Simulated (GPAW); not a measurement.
# Near-edge structure at the F K edge of KAgF3 (Cmmm), part 2 of 4

How do site, polarisation and core hole shape the F K edge of KAgF3 (Cmmm)?

GPAW 26.7.0; X-ray absorption from dipole matrix elements to empty bands, plane-wave PAW PBE.

So far. Step 2 (The field without a hole): The mesh shows no gap, so the system is treated as a metal and the core electron is put at the Fermi level (neutral cell). Step 3 (Spectrum without a core hole, F atom 3): Main maxima below 24 eV (height): 0.4 eV (2.24), 8.9 eV (2.13), 12.6 eV (1.27) and 18.9 eV (1.26). A K edge sees empty p states on the absorber.

### Step 4. Spectrum without a core hole, F atom 4

This cheap baseline ignores the attraction of the hole: it shows the absorber's empty states as they are in the ground state. The data set with a hole of occupation 0 only carries the core orbital.

The absorber has 2 Ag at 2.20 Å (linear, site symmetry 2/m).

xas.py

```python
import numpy as np
from ase import Atoms
from ase.parallel import parprint, paropen
from gpaw import GPAW, PW, FermiDirac, Mixer, MixerDif, setup_paths
from gpaw.test import gen
setup_paths.insert(0, '.')
gen('F', name='nch1s', xcname='PBE', corehole=(1, 0, 0), write_xml=True)
from gpaw.mpi import world
world.barrier()

atoms = Atoms('AgKF3',
    cell=[[3.093, -3.135, 0],
     [3.093, 3.135, 0],
     [0, 0, 4.15]],
    scaled_positions=[[0.5, 0.5, 0],
     [0, 0, 0.5],
     [0.5, 0.5, 0.5],
     [0, 0.5, 0],
     [0.5, 0, 0]],
    pbc=True)
atoms.calc = calc = GPAW(legacy_gpaw=True, mode=PW(500, force_complex_dtype=True), xc='PBE', setups={3: 'nch1s'},
    kpts={'size': (8, 8, 8), 'gamma': True}, occupations=FermiDirac(0.1),
    charge=0, mixer=Mixer(0.1, 5, 50), maxiter=150,
    convergence={'density': 0.0001, 'eigenstates': 1e-6}, txt='scf.txt')
energy = atoms.get_potential_energy() + calc.get_reference_energy()
ef = calc.get_fermi_level()
out = dict(energy=energy, fermi=ef, forces=atoms.get_forces().tolist())
parprint(f'all-electron energy {energy:.4f} eV, Fermi level {ef:.4f} eV')
ev = np.array([[calc.get_eigenvalues(k, s) for k in range(len(calc.get_ibz_k_points()))] for s in range(calc.get_number_of_spins())])
out['homo'], out['lumo'], out['counts'] = ev[ev < ef].max(), ev[ev > ef].min(), sorted(set((ev < ef).sum((0, 2)).tolist()))
out['filled'] = (ev[:, 0] < ef).sum(1).tolist()

from ase.units import Ha
from gpaw.xas import dipole_matrix_elements
nb = int(calc.get_number_of_electrons() / 2) + 51
top, nb = nb, nb + 8 + nb // 12
nscf = calc.fixed_density(kpts={'size': (5, 5, 6), 'gamma': True}, nbands=nb,
    convergence={'bands': top, 'eigenstates': 5e-3}, maxiter=60, txt='nscf.txt')
cell = atoms.cell.array
ops = [cell.T @ U.T @ np.linalg.inv(cell.T) for U in nscf.wfs.kd.symmetry.op_scc]
E = np.arange(-25, 34, 0.1)
fwhm = np.interp(E, [4, 25], [0.9, 3.5])
Y, X, zero, highest = 0, 0, 1e9, 1e9
for spin in range(nscf.get_number_of_spins()):
    wfs = nscf.wfs
    mine = wfs.bd.get_slice()  # this rank's bands
    A = dipole_matrix_elements(wfs.setups[3])
    eps = np.zeros((wfs.kd.nibzkpts, nb))
    d = np.zeros((3, A.shape[1], wfs.kd.nibzkpts, nb), complex)
    for kpt in wfs.kpt_u:
        if kpt.s == spin and 3 in kpt.P_ani:
            eps[kpt.k, mine] = kpt.eps_n * Ha
            d[:, :, kpt.k, mine] = (kpt.weight * wfs.nspins / 2) ** 0.5 * np.inner(A, kpt.P_ani[3])
    world.sum(eps)
    world.sum(d)
    T = np.einsum('amkn,bmkn->abkn', d, d.conj()).real
    T = sum(np.einsum('ai,ijkn,bj->abkn', R, T, R) for R in ops) / len(ops)
    empty = eps > ef
    zero, highest = min(zero, eps[empty].min()), min(highest, eps[:, top - 1].min())
    lines = [(eps, T, empty)] if spin == 0 else lines + [(eps, T, empty)]
for eps, T, empty in lines:
    f = np.einsum('aakn->akn', T).reshape(3, -1)
    x = eps.ravel() - zero
    w = np.interp(x, E, fwhm) / 2.35482
    g = np.exp(-0.5 * ((E[:, None] - x) / w) ** 2) / (w * (2 * np.pi) ** 0.5)
    Y = Y + (f * empty.ravel()) @ g.T
    X = X + (f * ~empty.ravel()) @ g.T
out.update(E=E.round(2).tolist(), xas=Y.tolist(), xes=X.tolist(), zero=zero, valid=highest - zero, nk=len(eps), nb=nb)
for i in range(0, len(E), 10):
    parprint(f'{E[i]:7.2f}', *(f'{v:10.3e}' for v in Y[:, i]))
import json
with paropen('out.json', 'w') as f:
    json.dump(out, f)
```

Run with:

```bash
$ OMP_NUM_THREADS=1 mpirun -n 4 gpaw python xas.py
```

Numbers of over 12 decimals in the logs are rounded to 6 here.

What it wrote:

```text
Input parameters:
  convergence: {density: 0.0001,
                eigenstates: 1e-06}
  kpts: {gamma: True,
         size: (8, 8, 8)}
  maxiter: 150
  mixer: {backend: pulay,
          beta: 0.1,
          method: separate,
          nmaxold: 5,
          weight: 50}
  mode: {ecut: 500.0,
         force_complex_dtype: True,
         name: pw}
  occupations: {fixmagmom: False,
                name: fermi-dirac,
[...]
*p    :     0.591717
*d    :     0.000000
--------------------------------

Diagonalizing with gridspacing h=0.050

state   all-electron     PAW
-------------------------------
2s:      -1.098729    -1.100423
2p:      -0.408283    -0.410405
*d:                    0.052031
*f:                    0.079032
-------------------------------
all-electron energy -169140.5734 eV, Fermi level 2.3512 eV
[...]
32.00  6.073e-05  6.090e-05  5.216e-05
  33.00  6.332e-05  6.120e-05  4.899e-05
[key lines of the parts left out:]
Converged after 14 iterations.
Dipole moment: (-0.000000, 0.000000, -0.000000) |e|*Ang
Free energy:    -18.273838
Fermi level: 2.35121
```

Run time: 50 s. Hardware: 4 MPI ranks of Intel Xeon Platinum 8488C (Sapphire Rapids), shared host; peak memory 0.37 GiB; 3.3 min of CPU time.

The F K spectrum, F atom 4, no core hole (energy from the lowest empty level; intensity scaled to a mean of 1 over the first 20 eV; polarised curves are means over the symmetry-equivalent atoms):

```csv
E (eV),isotropic,ε ∥ x,ε ∥ y,ε ∥ z
-2.00,0.00,0.00,0.00,0.00
-1.25,0.00,0.00,0.00,0.00
-0.50,0.38,0.56,0.58,0.00
0.25,2.22,3.28,3.36,0.02
1.00,0.51,0.76,0.77,0.00
1.75,0.01,0.01,0.01,0.00
2.50,0.00,0.00,0.00,0.00
3.25,0.06,0.07,0.07,0.03
4.00,0.17,0.21,0.21,0.10
4.75,0.45,0.55,0.56,0.23
5.50,0.76,0.99,1.02,0.27
6.25,0.98,1.18,1.24,0.53
7.00,1.33,1.37,1.47,1.16
7.75,1.66,1.50,1.63,1.84
8.50,2.19,2.05,2.21,2.32
9.25,2.40,2.37,2.44,2.38
10.00,1.72,1.83,1.77,1.55
10.75,1.31,1.48,1.40,1.06
11.50,1.37,1.59,1.51,1.00
12.25,1.46,1.68,1.59,1.09
13.00,1.32,1.46,1.39,1.11
13.75,1.01,1.11,1.08,0.83
14.50,0.70,0.80,0.79,0.51
15.25,0.49,0.56,0.55,0.34
16.00,0.41,0.45,0.44,0.35
16.75,0.52,0.52,0.51,0.54
17.50,0.77,0.72,0.71,0.89
18.25,1.05,0.93,0.91,1.33
19.00,1.25,1.03,1.00,1.71
19.75,1.26,0.98,0.94,1.84
20.50,1.09,0.83,0.80,1.65
21.25,0.86,0.66,0.66,1.27
22.00,0.69,0.56,0.59,0.93
22.75,0.63,0.55,0.60,0.72
23.50,0.65,0.63,0.69,0.64
24.25,0.73,0.74,0.80,0.65
25.00,0.82,0.86,0.90,0.70
25.75,0.91,0.96,0.99,0.78
26.50,0.99,1.03,1.07,0.87
27.25,1.05,1.09,1.12,0.95
28.00,1.11,1.13,1.17,1.02
28.75,1.16,1.18,1.22,1.09
29.50,1.23,1.24,1.29,1.16
30.25,1.32,1.33,1.38,1.25
31.00,1.42,1.44,1.48,1.33
31.75,1.50,1.56,1.58,1.37
```

Main maxima below 24 eV (height): 0.3 eV (2.22), 9.0 eV (2.45), 12.2 eV (1.46) and 19.4 eV (1.28). 

The same matrix elements for filled bands give the F K emission of F atom 4 (ground-state approximation; energy from the lowest empty level, largest value 1):

| E (eV) | emission |
| --- | --- |
| -24.00 | 0.00 |
| -23.25 | 0.00 |
| -22.50 | 0.00 |
| -21.75 | 0.00 |
| -21.00 | 0.00 |
| -20.25 | 0.00 |
| -19.50 | 0.00 |
| -18.75 | 0.00 |
| -18.00 | 0.00 |
| -17.25 | 0.00 |
| -16.50 | 0.00 |
| -15.75 | 0.00 |
| -15.00 | 0.00 |
| -14.25 | 0.00 |
| -13.50 | 0.00 |
| -12.75 | 0.00 |
| -12.00 | 0.00 |
| -11.25 | 0.00 |
| -10.50 | 0.00 |
| -9.75 | 0.00 |
| -9.00 | 0.00 |
| -8.25 | 0.00 |
| -7.50 | 0.00 |
| -6.75 | 0.02 |
| -6.00 | 0.24 |
| -5.25 | 0.40 |
| -4.50 | 0.44 |
| -3.75 | 0.62 |
| -3.00 | 0.91 |
| -2.25 | 0.40 |
| -1.50 | 0.19 |
| -0.75 | 0.09 |
| 0.00 | 0.03 |
| 0.75 | 0.00 |
| 1.50 | 0.00 |
| 2.25 | 0.00 |
| 3.00 | 0.00 |

Emission maxima: -3.2 eV (1.00).

### Step 5. Supercell without a hole, the energy reference

The photon energy needs a difference of total energies, so the cell and mesh of the coming hole run are first run without a hole.

scf.py

```python
import numpy as np
from ase import Atoms
from ase.parallel import parprint, paropen
from gpaw import GPAW, PW, FermiDirac, Mixer, MixerDif, setup_paths
from gpaw.test import gen
setup_paths.insert(0, '.')
gen('F', name='nch1s', xcname='PBE', corehole=(1, 0, 0), write_xml=True)
from gpaw.mpi import world
world.barrier()

atoms = Atoms('Ag2K2F6',
    cell=[[3.093, -3.135, 4.15],
     [3.093, 3.135, 4.15],
     [-3.093, -3.135, 4.15]],
    scaled_positions=[[0.5, 0, 0.5],
     [0.5, 0.5, 0],
     [0, 0.25, 0.25],
     [0, 0.75, 0.75],
     [0.5, 0.25, 0.75],
     [0.5, 0.75, 0.25],
     [0, 0.25, 0.75],
     [0, 0.75, 0.25],
     [0.5, 0.75, 0.75],
     [0.5, 0.25, 0.25]],
    pbc=True)
atoms.calc = calc = GPAW(legacy_gpaw=True, mode=PW(500, force_complex_dtype=True), xc='PBE', setups={4: 'nch1s'},
    kpts={'size': (4, 4, 4), 'gamma': True}, occupations=FermiDirac(0.1),
    charge=0, mixer=Mixer(0.1, 5, 50), maxiter=150,
    convergence={'density': 0.0001, 'eigenstates': 1e-6}, txt='scf.txt')
energy = atoms.get_potential_energy() + calc.get_reference_energy()
ef = calc.get_fermi_level()
out = dict(energy=energy, fermi=ef, forces=atoms.get_forces().tolist())
parprint(f'all-electron energy {energy:.4f} eV, Fermi level {ef:.4f} eV')
ev = np.array([[calc.get_eigenvalues(k, s) for k in range(len(calc.get_ibz_k_points()))] for s in range(calc.get_number_of_spins())])
out['homo'], out['lumo'], out['counts'] = ev[ev < ef].max(), ev[ev > ef].min(), sorted(set((ev < ef).sum((0, 2)).tolist()))
out['filled'] = (ev[:, 0] < ef).sum(1).tolist()
import json
with paropen('out.json', 'w') as f:
    json.dump(out, f)
```

Run with:

```bash
$ OMP_NUM_THREADS=1 mpirun -n 4 gpaw python scf.py
```

What it wrote:

```text
Input parameters:
  convergence: {density: 0.0001,
                eigenstates: 1e-06}
  kpts: {gamma: True,
         size: (4, 4, 4)}
  maxiter: 150
  mixer: {backend: pulay,
          beta: 0.1,
          method: separate,
          nmaxold: 5,
          weight: 50}
  mode: {ecut: 500.0,
         force_complex_dtype: True,
         name: pw}
  occupations: {fixmagmom: False,
                name: fermi-dirac,
[...]
2s(2) :    -1.098729     1.064204
*s    :    -0.098729
2p(5) :    -0.408283     0.779362
*p    :     0.591717
*d    :     0.000000
--------------------------------

Diagonalizing with gridspacing h=0.050

state   all-electron     PAW
-------------------------------
2s:      -1.098729    -1.100423
2p:      -0.408283    -0.410405
*d:                    0.052031
*f:                    0.079032
-------------------------------
all-electron energy -338281.1860 eV, Fermi level 2.3972 eV
[key lines of the parts left out:]
Converged after 14 iterations.
Dipole moment: (0.000000, 0.000000, 0.000000) |e|*Ang
Free energy:    -36.580752
Fermi level: 2.39722
```

The job ended after 21 s (4 MPI ranks; peak memory 0.27 GiB; 82 s of CPU time).

Reference energy: -338281.186 eV with the cores included.

(Part 2 of 4 ends here.)

[Banner, clock and machine lines of the logs are left out without a mark of their own.]

[Logs are printed without paths, hosts, clocks, repeated set-up lines and the standing remarks that a program may print on its own settings, such as how far it seeks lower states.]

[Hosts, paths, dates, database ids (printed as entryN), source tags and the programs' standing remarks are cut or masked in the printed files.]

[Lists of maxima count a maximum above −3 eV only where it reaches 4 % of the highest in the window and stands out from its surroundings by 2 % of it (1.5 % where it reaches 55 %); shoulders and weaker maxima are passed over, and of the rest the first, up to two pre-edge ones and the few strongest are named.]
